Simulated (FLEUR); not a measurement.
## Collinear magnetic orders of Mn3Al with FLEUR

A self-consistent run ends on one state, which hangs on the start. Several orders of Mn3Al are started in FLEUR and their energies compared.

Program: FLEUR MaX-R8.1. Level of theory: PBE; all-electron FLAPW, Dirac cores, scalar-relativistic bands. Results are calculated unless marked as measured.

### 1. Set-up

It takes space group Fm-3m (No. 225, cubic). Conventional cell: a = 5.716 Å, b = 5.716 Å, c = 5.716 Å, α = 90.00°, β = 90.00°, γ = 90.00°. Nearest to Mn lie 4 Al at 2.48 Å and 4 Mn at 2.48 Å. Nearest to Mn lie 8 Mn at 2.48 Å. Al has 8 Mn at 2.48 Å nearest. Farther neighbours are not listed.

As a file:

```xyz
4
Lattice="0.0000 2.8580 2.8580 2.8580 0.0000 2.8580 2.8580 2.8580 0.0000" Properties=species:S:1:pos:R:3 pbc="T T T"
Mn    4.2870    4.2870    4.2870
Mn    1.4290    1.4290    1.4290
Mn    0.0000    0.0000    0.0000
Al    2.8580    2.8580    2.8580
```

The cell comes from a database of computed structures and need not be the stable phase.

### 2. Order 1, typed as ferro +++

The parallel start comes first: it shows whether parallel moments hold.

inpgen writes inp.xml from crystal.txt; cutoffs, mixing, functional, smearing and local orbitals are then set in the file. The k list default-1 (kpts.xml, not shown) is a Γ-centred 8×8×8 mesh; where the ranks do not divide the number of points, some are split in two of half the weight.

inp.xml reads:

```
<?xml version="1.0" encoding="UTF-8" standalone="no"?>
<fleurInput fleurInputVersion="0.39">
   <comment>
      Mn3Al
   </comment>
   <calculationSetup>
      <cutoffs Kmax="3.75" Gmax="11.2" GmaxXC="11.2" numbands="0"/>
      <scfLoop itmax="90" minDistance="0.00002" maxIterBroyd="15" imix="Anderson" alpha="0.05" precondParam="0.0" spinf="2.0" sdNocoIR="T"/>
      <coreElectrons ctail="T" frcor="F" kcrel="0" coretail_lmax="0"/>
      <xcFunctional name="pbe" relativisticCorrections="F"/>
      <magnetism jspins="2"/>
      <soc l_soc="F" theta="0.0" phi="0.0" spav="F"/>
      <expertModes spex="0" secvar="F"/>
      <geometryOptimization l_f="F" forcealpha="1.0" forcemix="BFGS" epsdisp="0.00001" epsforce="0.00001"/>
      <ldaU l_linMix="F" mixParam="0.05" spinf="1.0"/>
   </calculationSetup>
   <cell>
      <bzIntegration valenceElectrons="48.0" mode="hist" fermiSmearingEnergy="0.00110248">
         <kPointListSelection listName="default-1"/>
         <xi:include xmlns:xi="http://www.w3.org/2001/XInclude" href="kpts.xml"> </xi:include>
      </bzIntegration>
      <xi:include xmlns:xi="http://www.w3.org/2001/XInclude" href="sym.xml"> </xi:include>
      <bulkLattice scale="1.0">
         <bravaisMatrix>
            <row-1>    0.0000000000000000     5.4008901764382884     5.4008901764382884</row-1>
            <row-2>    5.4008901764382884     0.0000000000000000     5.4008901764382884</row-2>
            <row-3>    5.4008901764382884     5.4008901764382884     0.0000000000000000</row-3>
         </bravaisMatrix>
      </bulkLattice>
   </cell>
   <atomSpecies>
      <species name="Manganese 3.501" element="Mn" atomicNumber="25">
         <mtSphere radius="2.28" gridPoints="753" logIncrement="0.016"/>
         <atomicCutoffs lmax="8" lnonsphr="6"/>
         <electronConfig flipSpins="F">
            <coreConfig>(1s1/2) (2s1/2) (2p1/2) (2p3/2)</coreConfig>
            <valenceConfig>(3s1/2) (3p1/2) (3p3/2) (4s1/2) (3d3/2) (3d5/2)</valenceConfig>
            <stateOccupation state="(3d3/2)" spinUp="1.2505" spinDown="0.7495"/>
            <stateOccupation state="(3d5/2)" spinUp="3.0" spinDown="0.0"/>
         </electronConfig>
         <energyParameters s="4" p="4" d="3" f="4"/>
         <lo type="SCLO" l="0" n="3" eDeriv="0"/>
         <lo type="SCLO" l="1" n="3" eDeriv="0"/>
      </species>
      <species name="Aluminum (Al)" element="Al" atomicNumber="13">
         <mtSphere radius="1.8" gridPoints="595" logIncrement="0.019"/>
         <atomicCutoffs lmax="8" lnonsphr="6"/>
         <electronConfig flipSpins="F">
            <coreConfig>(1s1/2) (2s1/2) (2p1/2) (2p3/2)</coreConfig>
            <valenceConfig>(3s1/2) (3p1/2) (3p3/2)</valenceConfig>
            <stateOccupation state="(3p1/2)" spinUp="0.166667" spinDown="0.166667"/>
            <stateOccupation state="(3p3/2)" spinUp="0.333333" spinDown="0.333333"/>
         </electronConfig>
         <energyParameters s="3" p="3" d="3" f="4"/>
      </species>
   </atomSpecies>
   <atomGroups>
      <atomGroup species="Manganese 3.501">
         <relPos label="                   1">-1.000/4.000 -1.000/4.000 -1.000/4.000</relPos>
         <relPos label="                   2">1.000/4.000 1.000/4.000 1.000/4.000</relPos>
         <force calculate="T" relaxXYZ="TTT"/>
      </atomGroup>
      <atomGroup species="Manganese 3.501">
         <relPos label="                   3">.0000000000 .0000000000 .0000000000</relPos>
         <force calculate="T" relaxXYZ="TTT"/>
      </atomGroup>
      <atomGroup species="Aluminum (Al)">
         <relPos label="                   4">1.000/2.000 1.000/2.000 1.000/2.000</relPos>
         <force calculate="T" relaxXYZ="TTT"/>
      </atomGroup>
   </atomGroups>
   <output dos="F" band="F" slice="F">
      <bandDOS minEnergy="-.5*Htr" maxEnergy="0.5*Htr" sigma="0.015" storeEVData="T"/>
      <plotting iplot="0" polar="F">
         <plot TwoD="T" vec1="  1.0  0.0  0.0" vec2="  0.0  1.0  0.0" vec3="  0.0  0.0  1.0" zero="  0.0  0.0  0.0" file="plot"/>
      </plotting>
      <moessbauerParams electricFieldGradient="F" isomerShift="F" coreHyperfine="F" valenceHyperfine="F"/>
   </output>
</fleurInput>
```

crystal.txt reads:

```
Mn3Al
&input film=F cartesian=F /
0.00000000000  2.85802800000  2.85802800000
2.85802800000  0.00000000000  2.85802800000
2.85802800000  2.85802800000  0.00000000000
1.8897261246
1.0 1.0 1.0

4
25 0.75000000000  0.75000000000  0.75000000000 : 3.501
25 0.25000000000  0.25000000000  0.25000000000 : 3.501
25 0.00000000000  0.00000000000  0.00000000000 : 3.501
13 0.50000000000  0.50000000000  0.50000000000

&kpt div1=8 div2=8 div3=8 gamma=T /
```

Command:

```bash
OMP_NUM_THREADS=1 inpgen -f crystal.txt > inpgen.log  # inp.xml is then edited as shown
OMP_NUM_THREADS=1 mpirun -n 4 fleur_MPI > fleur.log
```

The program printed:

```text
Welcome to FLEUR        (www.flapw.de)
      MaX-Release 8.1          (www.max-centre.eu)

 ========== k-point set info ==========
 Selected k-point list: default-1
 k-point list type: mesh
 0 x 0 x 0
 Number of k points: 32

 ------------Calculation Setup---------------------------
 Number of MPI-tasks      :            4
 Number of PE/node        :            4
 Number of OMP-threads    :            1
 k-points in parallel     :            4
 pe's per k-point         :            1
 No of k-point loops      :            8
 Eigenvalue solver        :       lapack
 Number of basis functions:          315
 Approximate size of matrices (H+S) per k-point:         0.001 GB
 --------------------------------------------------------
 Iteration:     1   Distance:      25.43315118 me/bohr^3
 Iteration:     2   Distance:      23.87003631 me/bohr^3
 Iteration:     3   Distance:      20.47458010 me/bohr^3
 Iteration:     4   Distance:      13.21580819 me/bohr^3
 Iteration:     5   Distance:      10.18644972 me/bohr^3
 Iteration:     6   Distance:       9.91821520 me/bohr^3
 Iteration:     7   Distance:       9.83271619 me/bohr^3
 Iteration:     8   Distance:      16.88991536 me/bohr^3
 Iteration:     9   Distance:      10.57088169 me/bohr^3
 Iteration:    10   Distance:      11.53159600 me/bohr^3
[... 38 iterations left out ...]
 Iteration:    49   Distance:       0.00751442 me/bohr^3
 Iteration:    50   Distance:       0.00614124 me/bohr^3
 Iteration:    51   Distance:       0.00549615 me/bohr^3
 Iteration:    52   Distance:       0.00374804 me/bohr^3
 Iteration:    53   Distance:       0.00143271 me/bohr^3
 Iteration:    54   Distance:       0.00042816 me/bohr^3
 Iteration:    55   Distance:       0.00010409 me/bohr^3
 Iteration:    56   Distance:       0.00008885 me/bohr^3
 Iteration:    57   Distance:       0.00002956 me/bohr^3
 Iteration:    58   Distance:       0.00001681 me/bohr^3

 ********************************************************************
 Run finished successfully
 Stop message:
   all done
 ********************************************************************

--- out.xml (last complete iteration) ---
<iteration numberForCurrentRun="   58" overallNumber="   58">
         [... left out ...]
         <bandgap value="0.0086985652" units="eV"/>
         <sumValenceSingleParticleEnergies value="-32.3441169164" units="Htr"/>
         <FermiEnergy value="0.3932681947" units="Htr"/>
         <valenceDensity>
            <mtCharges spin="1">
               <mtCharge atomType="1" total="7.4141862" s="1.1700665" p="3.1799173" d="3.0512633" f="0.0103705"/>
               <mtCharge atomType="2" total="7.3172214" s="1.1814257" p="3.1832960" d="2.9311535" f="0.0175061"/>
               <mtCharge atomType="3" total="0.3489550" s="0.1554228" p="0.1587472" d="0.0318808" f="0.0025470"/>
            </mtCharges>
            <mtCharges spin="2">
               <mtCharge atomType="1" total="6.4198603" s="1.1648217" p="3.1815757" d="2.0620482" f="0.0094811"/>
               <mtCharge atomType="2" total="6.4768908" s="1.1861135" p="3.1869998" d="2.0882825" f="0.0128782"/>
               <mtCharge atomType="3" total="0.3608885" s="0.1569164" p="0.1730679" d="0.0286856" f="0.0019633"/>
            </mtCharges>
            <spinDependentCharge spin="1" total="25.4104503" interstitial="2.9159015" mtSpheres="22.4945488"/>
            <spinDependentCharge spin="2" total="22.5895497" interstitial="2.9120499" mtSpheres="19.6774998"/>
            <totalCharge value="48.0000000000"/>
         </valenceDensity>
         [... left out ...]
         <allElectronCharges>
            <spinDependentCharge spin="1" total="45.4104503" interstitial="2.9311347" mtSpheres="42.4793156"/>
            <spinDependentCharge spin="2" total="42.5895497" interstitial="2.9273275" mtSpheres="39.6622221"/>
            <totalCharge value="87.9999999796"/>
         </allElectronCharges>
         <magneticMomentsInMTSpheres units="muBohr">
            <globalMagMoment atomType="1" vec="0.00000   0.00000   0.99433"/>
            <localMagMoment atomType="1" vec="0.00000   0.00000   0.99433"/>
            <globalMagMoment atomType="2" vec="0.00000   0.00000   0.84033"/>
            <localMagMoment atomType="2" vec="0.00000   0.00000   0.84033"/>
            <globalMagMoment atomType="3" vec="0.00000   0.00000  -0.01189"/>
            <localMagMoment atomType="3" vec="0.00000   0.00000  -0.01189"/>
         </magneticMomentsInMTSpheres>
         <moessbauerParams unitsHFF="kG" unitsIS="e/bohr^3" unitsEFG="Htr/bohr^2">
         </moessbauerParams>
         <totalEnergy value="    -3718.7976724211" units="Htr">
            <sumOfEigenvalues value="    -2139.5178406816">
               <coreElectrons value="-2107.1737237652"/>
               <valenceElectrons value="-32.3441169164"/>
            </sumOfEigenvalues>
            <densityCoulombPotentialIntegral value="-5675.0515228495"/>
            <densityEffectivePotentialIntegral value="-5902.7507948820"/>
            <chargeDenXCDenIntegral value="-175.5901010790"/>
            <FockExchangeEnergyValence value="0.0000000000"/>
            <FockExchangeEnergyCore value="0.0000000000"/>
            <atomTypeDependentContributions atomType="1">
               <electronNucleiInteractionDifferentMTs value="2761.8855365298"/>
               <MadelungTerm value="-21.2658169353"/>
            </atomTypeDependentContributions>
            <atomTypeDependentContributions atomType="2">
               <electronNucleiInteractionDifferentMTs value="1380.5343071219"/>
               <MadelungTerm value="-10.9281639163"/>
            </atomTypeDependentContributions>
            <atomTypeDependentContributions atomType="3">
               <electronNucleiInteractionDifferentMTs value="285.2889248991"/>
               <MadelungTerm value="-9.0120147154"/>
            </atomTypeDependentContributions>
            <tkbTimesEntropy value="0.0007819812"/>
            <freeEnergy value="-3718.7984544023"/>
            <extrapolationTo0K value="-3718.7980634117"/>
         </totalEnergy>
         <densityConvergence units="me/bohr^3">
            <chargeDensity spin="1" distance="0.0000102906"/>
            <chargeDensity spin="2" distance="0.0000093886"/>
            <overallChargeDensity distance="0.0000102658"/>
            <spinDensity distance="0.0000168137"/>
         </densityConvergence>
      </iteration>
```

Run time: 46 s. Hardware: 4 MPI ranks of Intel Xeon Platinum 8488C (Sapphire Rapids), shared host; peak memory 0.27 GiB.

Spin moment in the muffin-tin sphere by atom:

| atom | spin moment in the muffin-tin sphere (μB) |
| --- | --- |
| Mn1 | 0.994 |
| Mn2 | 0.994 |
| Mn3 | 0.840 |
| Al4 | -0.012 |

Numbers from this step:

```
free energy                                                       : -101193.6611 eV
program's band gap on this mesh (in a metal only a level spacing) : 0.008699 eV
magnetization                                                     : 2.821 μB
final state                                                       : ferromagnetic
```

After 58 cycles the largest moment stands at 0.994 μB.

### 3. Run 2 (antiferro q=(0,1/2,1/2) +--++-)

Another pattern of signs weighs the neighbour shells otherwise.

This order needs a doubled cell of 8 atoms. The mesh is halved along the doubled vector, so that both cells sample the same points. The k list default-1 (kpts.xml, not shown) is a Γ-centred 8×4×8 mesh.

inp.xml, as its differences from that of step 2:

```diff
@@ -17,3 +17,3 @@
    <cell>
-      <bzIntegration valenceElectrons="48.0" mode="hist" fermiSmearingEnergy="0.00110248">
+      <bzIntegration valenceElectrons="96.0" mode="hist" fermiSmearingEnergy="0.00110248">
          <kPointListSelection listName="default-1"/>
@@ -25,4 +25,4 @@
             <row-1>    0.0000000000000000     5.4008901764382884     5.4008901764382884</row-1>
-            <row-2>    5.4008901764382884     0.0000000000000000     5.4008901764382884</row-2>
-            <row-3>    5.4008901764382884     5.4008901764382884     0.0000000000000000</row-3>
+            <row-2>   10.8017803528765768     0.0000000000000000    10.8017803528765768</row-2>
+            <row-3>   10.8017803528765768     5.4008901764382884     5.4008901764382884</row-3>
          </bravaisMatrix>
@@ -39,2 +39,15 @@
             <stateOccupation state="(3d5/2)" spinUp="3.0" spinDown="0.0"/>
+         </electronConfig>
+         <energyParameters s="4" p="4" d="3" f="4"/>
+         <lo type="SCLO" l="0" n="3" eDeriv="0"/>
+         <lo type="SCLO" l="1" n="3" eDeriv="0"/>
+      </species>
+      <species name="Manganese -3.501" element="Mn" atomicNumber="25">
+         <mtSphere radius="2.28" gridPoints="753" logIncrement="0.016"/>
+         <atomicCutoffs lmax="8" lnonsphr="6"/>
+         <electronConfig flipSpins="F">
+            <coreConfig>(1s1/2) (2s1/2) (2p1/2) (2p3/2)</coreConfig>
+            <valenceConfig>(3s1/2) (3p1/2) (3p3/2) (4s1/2) (3d3/2) (3d5/2)</valenceConfig>
+            <stateOccupation state="(3d3/2)" spinUp="0.7495" spinDown="1.2505"/>
+            <stateOccupation state="(3d5/2)" spinUp="0.0" spinDown="3.0"/>
          </electronConfig>
@@ -58,4 +71,9 @@
       <atomGroup species="Manganese 3.501">
-         <relPos label="                   1">-1.000/4.000 -1.000/4.000 -1.000/4.000</relPos>
-         <relPos label="                   2">1.000/4.000 1.000/4.000 1.000/4.000</relPos>
+         <relPos label="                   1">-1.000/4.000 .0000000000 -1.000/4.000</relPos>
+         <relPos label="                   4">1.000/4.000 1.000/2.000 1.000/4.000</relPos>
+         <force calculate="T" relaxXYZ="TTT"/>
+      </atomGroup>
+      <atomGroup species="Manganese -3.501">
+         <relPos label="                   2">-1.000/4.000 1.000/2.000 -1.000/4.000</relPos>
+         <relPos label="                   3">1.000/4.000 .0000000000 1.000/4.000</relPos>
          <force calculate="T" relaxXYZ="TTT"/>
@@ -63,3 +81,7 @@
       <atomGroup species="Manganese 3.501">
-         <relPos label="                   3">.0000000000 .0000000000 .0000000000</relPos>
+         <relPos label="                   5">.0000000000 .0000000000 .0000000000</relPos>
+         <force calculate="T" relaxXYZ="TTT"/>
+      </atomGroup>
+      <atomGroup species="Manganese -3.501">
+         <relPos label="                   6">.0000000000 1.000/2.000 .0000000000</relPos>
          <force calculate="T" relaxXYZ="TTT"/>
@@ -67,3 +89,7 @@
       <atomGroup species="Aluminum (Al)">
-         <relPos label="                   4">1.000/2.000 1.000/2.000 1.000/2.000</relPos>
+         <relPos label="                   7">1.000/2.000 .0000000000 1.000/2.000</relPos>
+         <force calculate="T" relaxXYZ="TTT"/>
+      </atomGroup>
+      <atomGroup species="Aluminum (Al)">
+         <relPos label="                   8">1.000/2.000 1.000/2.000 1.000/2.000</relPos>
          <force calculate="T" relaxXYZ="TTT"/>
```

crystal.txt reads:

```
Mn3Al
&input film=F cartesian=F /
0.00000000000  2.85802800000  2.85802800000
5.71605600000  0.00000000000  5.71605600000
5.71605600000  2.85802800000  2.85802800000
1.8897261246
1.0 1.0 1.0

8
25 0.75000000000  0.00000000000  0.75000000000 : 3.501
25 0.75000000000  0.50000000000  0.75000000000 : -3.501
25 0.25000000000  0.00000000000  0.25000000000 : -3.501
25 0.25000000000  0.50000000000  0.25000000000 : 3.501
25 0.00000000000  0.00000000000  0.00000000000 : 3.501
25 0.00000000000  0.50000000000  0.00000000000 : -3.501
13 0.50000000000  0.00000000000  0.50000000000
13 0.50000000000  0.50000000000  0.50000000000

&kpt div1=8 div2=4 div3=8 gamma=T /
```

The program printed:

```text
[banner, memory and clock lines left out]
Welcome to FLEUR        (www.flapw.de)
      MaX-Release 8.1          (www.max-centre.eu)

 ========== k-point set info ==========
 Selected k-point list: default-1
 k-point list type: mesh
 0 x 0 x 0
 Number of k points: 80

 [... set-up left out ...]
 Iteration:     1   Distance:      23.92882864 me/bohr^3
 Iteration:     2   Distance:      22.47290641 me/bohr^3
 Iteration:     3   Distance:      11.48754307 me/bohr^3
 Iteration:     4   Distance:      10.38496939 me/bohr^3
 Iteration:     5   Distance:       5.86950462 me/bohr^3
 Iteration:     6   Distance:       6.68502189 me/bohr^3
 Iteration:     7   Distance:       8.16952670 me/bohr^3
 Iteration:     8   Distance:       5.15805035 me/bohr^3
[... lines left out ...]
[... 19 iterations left out ...]
[... lines left out ...]
 Iteration:    34   Distance:       0.00174345 me/bohr^3
 Iteration:    35   Distance:       0.00072228 me/bohr^3
 Iteration:    36   Distance:       0.00067595 me/bohr^3
 Iteration:    37   Distance:       0.00033636 me/bohr^3
 Iteration:    38   Distance:       0.00019238 me/bohr^3
 Iteration:    39   Distance:       0.00020310 me/bohr^3

--- out.xml (last complete iteration) ---
<iteration numberForCurrentRun="   39" overallNumber="   39">
         [... left out ...]
         <bandgap value="0.0008225976" units="eV"/>
         <sumValenceSingleParticleEnergies value="-64.5532645122" units="Htr"/>
         <FermiEnergy value="0.3964622496" units="Htr"/>
         [... left out ...]
         <magneticMomentsInMTSpheres units="muBohr">
            <globalMagMoment atomType="1" vec="0.00000   0.00000   1.49921"/>
            <globalMagMoment atomType="2" vec="0.00000   0.00000  -1.49921"/>
            <globalMagMoment atomType="3" vec="0.00000   0.00000   1.53511"/>
            <globalMagMoment atomType="4" vec="0.00000   0.00000  -1.53511"/>
            <globalMagMoment atomType="5" vec="0.00000   0.00000   0.00575"/>
            <globalMagMoment atomType="6" vec="0.00000   0.00000  -0.00575"/>
         </magneticMomentsInMTSpheres>
         [... left out ...]
         <totalEnergy value="    -7437.6038281791" units="Htr">
            <sumOfEigenvalues value="    -4278.6516126222">
               <coreElectrons value="-4214.0983481100"/>
               <valenceElectrons value="-64.5532645122"/>
            </sumOfEigenvalues>
         [... left out ...]
            <freeEnergy value="-7437.6048775282"/>
            <extrapolationTo0K value="-7437.6043528537"/>
         </totalEnergy>
         <densityConvergence units="me/bohr^3">
            <chargeDensity spin="1" distance="0.0001202252"/>
            <chargeDensity spin="2" distance="0.0001046883"/>
            <overallChargeDensity distance="0.0000978576"/>
            <spinDensity distance="0.0002031043"/>
         </densityConvergence>
      </iteration>
```

The job ended after 9 min (4 MPI ranks; peak memory 0.85 GiB).

The run was cut off at its time limit.

After 39 cycles the density distance stands at 2.0e-4 me/bohr³, above the threshold of 2e-05.

(Part 1 of 2 ends here.)

[Logs and program files are shortened in this print: banners, set-up blocks, solver, clock and traceback lines can be left out without a mark of their own.]

[Logs are printed without paths, hosts, clocks, repeated set-up lines and the standing remarks that a program may print on its own settings, such as how far it seeks lower states.]

[Hosts, paths, dates, database ids (printed as entryN), source tags and the programs' standing remarks are cut or masked in the printed files.]

[Where a cell is said to come from a database of computed structures, the database is the Materials Project.]
